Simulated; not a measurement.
Entries from a set of simulations; values are calculated unless marked as measured. Some values are withheld and marked by numbers in brackets.

```
! title: The (111) face of rock-salt CoO (slab Co5O6): surface electronic structure
! method: DFT, PBE+U, plane-wave PAW, default files, scalar-relativistic
! program: unnamed code
! settings of one run: cutoff 420 eV, 18×18×1 k-mesh, Fermi-Dirac occupations, smearing width 0.05 eV, collinear spin, photon energies (21.2, 40.8, 900, 1486.7, 9251.7) eV, gaussian fwhm 0.6 eV, lorentzian fwhm at zero 0.1 eV, lorentzian slope 0.05 eV per eV, sample temperature 20 K, light linear, analyser angle 30 deg from the beam (unpolarised) or the polarisation (linear), emission gaussian fwhm 0.5 eV, emission angle 60 deg from the normal, DOS method Gaussian, spectral half width 0.08 eV, supercell matrix ([1, 0, 0], [0, 1, 0], [0, 0, 1]), paw, PAW set soft 2, starting moments 0 2 0 2 0 2 0 2 0 2 0 μB
! cost: 3 runs, 34 min in all on 8 threads of Arm Neoverse V2, shared host (the runs of this entry)
! notes: In doubt: warnings of the run leave room for a lower electronic state, so energies may not be the lowest and differences between runs may mislead. The program’s warnings: filled band counts differ across k points, moment headroom below auto and other magnetic order. The metal moments are parallel here, while many such compounds order antiferromagnetically, which changes gaps and band edges.
! work function: [1]
! Co 3d centre of the filled part above −10 eV, from the plotted curve, middle: -3.75 eV
CELL_PARAMETERS angstrom
3.01440 0.00000 0.00000
1.50720 2.61054 0.00000
0.00000 0.00000 25.30622
ATOMIC_POSITIONS crystal
O 0.66667 0.66667 0.73162
Co 0.33333 0.33333 0.70152
O 0.00000 0.00000 0.64528
Co 0.66667 0.66667 0.59957
O 0.33333 0.33333 0.54863
Co 0.00000 0.00000 0.50000
O 0.66667 0.66667 0.45137
Co 0.33333 0.33333 0.40043
O 0.00000 0.00000 0.35472
Co 0.66667 0.66667 0.29848
O 0.33333 0.33333 0.26838
```

**Question.** What are the withheld values?

[1] work function (Co5O6): 7.38 eV. The Fermi level of the (111) face of rock-salt CoO (slab Co5O6) lies 7.38 eV below the vacuum.

[Logs are printed without paths, hosts, clocks, repeated set-up lines and the standing remarks that a program may print on its own settings, such as how far it seeks lower states.]

[Hosts, paths, dates, database ids (printed as entryN), source tags and the programs' standing remarks are cut or masked in the printed files.]

[Maps of the electrostatic potential energy from the program leave out the sawtooth potential of an applied field or a dipole correction, so their vacuum need not be flat; work functions include it.]
